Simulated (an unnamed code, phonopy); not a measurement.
```xyz
2
Lattice="0.000 2.315 2.315 2.315 0.000 2.315 2.315 2.315 0.000" Properties=species:S:1:pos:R:3 pbc="T T T" subject="How NaF (Villiaumite, Fm-3m) expands on warming" method="DFT PBEsol, scalar-relativistic, plane waves, PAW" program="unnamed code and phonopy 4.10.0" settings_of_one_run="cutoff 487.2 eV, 12×12×12 k-mesh, fixed occupations, search for lower states off, highest temperature 800 K, menu sort converge, 6×6×6 q-mesh, PAW set soft 2" cost="7 runs, 31 min in all on 8 threads of Arm Neoverse V2, shared host (the runs of this entry)" notes="The program’s warnings: thermal expansion settings." settings_of_these_figures="PBEsol, 487.2 eV, k 12×12×12, q 6×6×6" volume_expansion_coefficient_at_298_k="121.8 1e-6/K" c_p_at_298_k="24.26 J/mol-atom/K" entropy_at_298_k="27.46 J/mol-atom/K" isothermal_bulk_modulus_at_298_k="40.01 GPa" grueneisen_parameter_at_298_k="1.653" volume_at_298_k="12.89 Å³/atom" principal_linear_expansion_coefficients_at_298_k="40.59, 40.59, 40.59 1e-6/K"
Na    0.000    0.000    0.000
F     2.315    2.315    2.315
```

[Logs are printed without paths, hosts, clocks, repeated set-up lines and the standing remarks that a program may print on its own settings, such as how far it seeks lower states.]

[Hosts, paths, dates, database ids (printed as entryN), source tags and the programs' standing remarks are cut or masked in the printed files.]

[A step with changed settings may run another functional than the one named; its input shows which.]
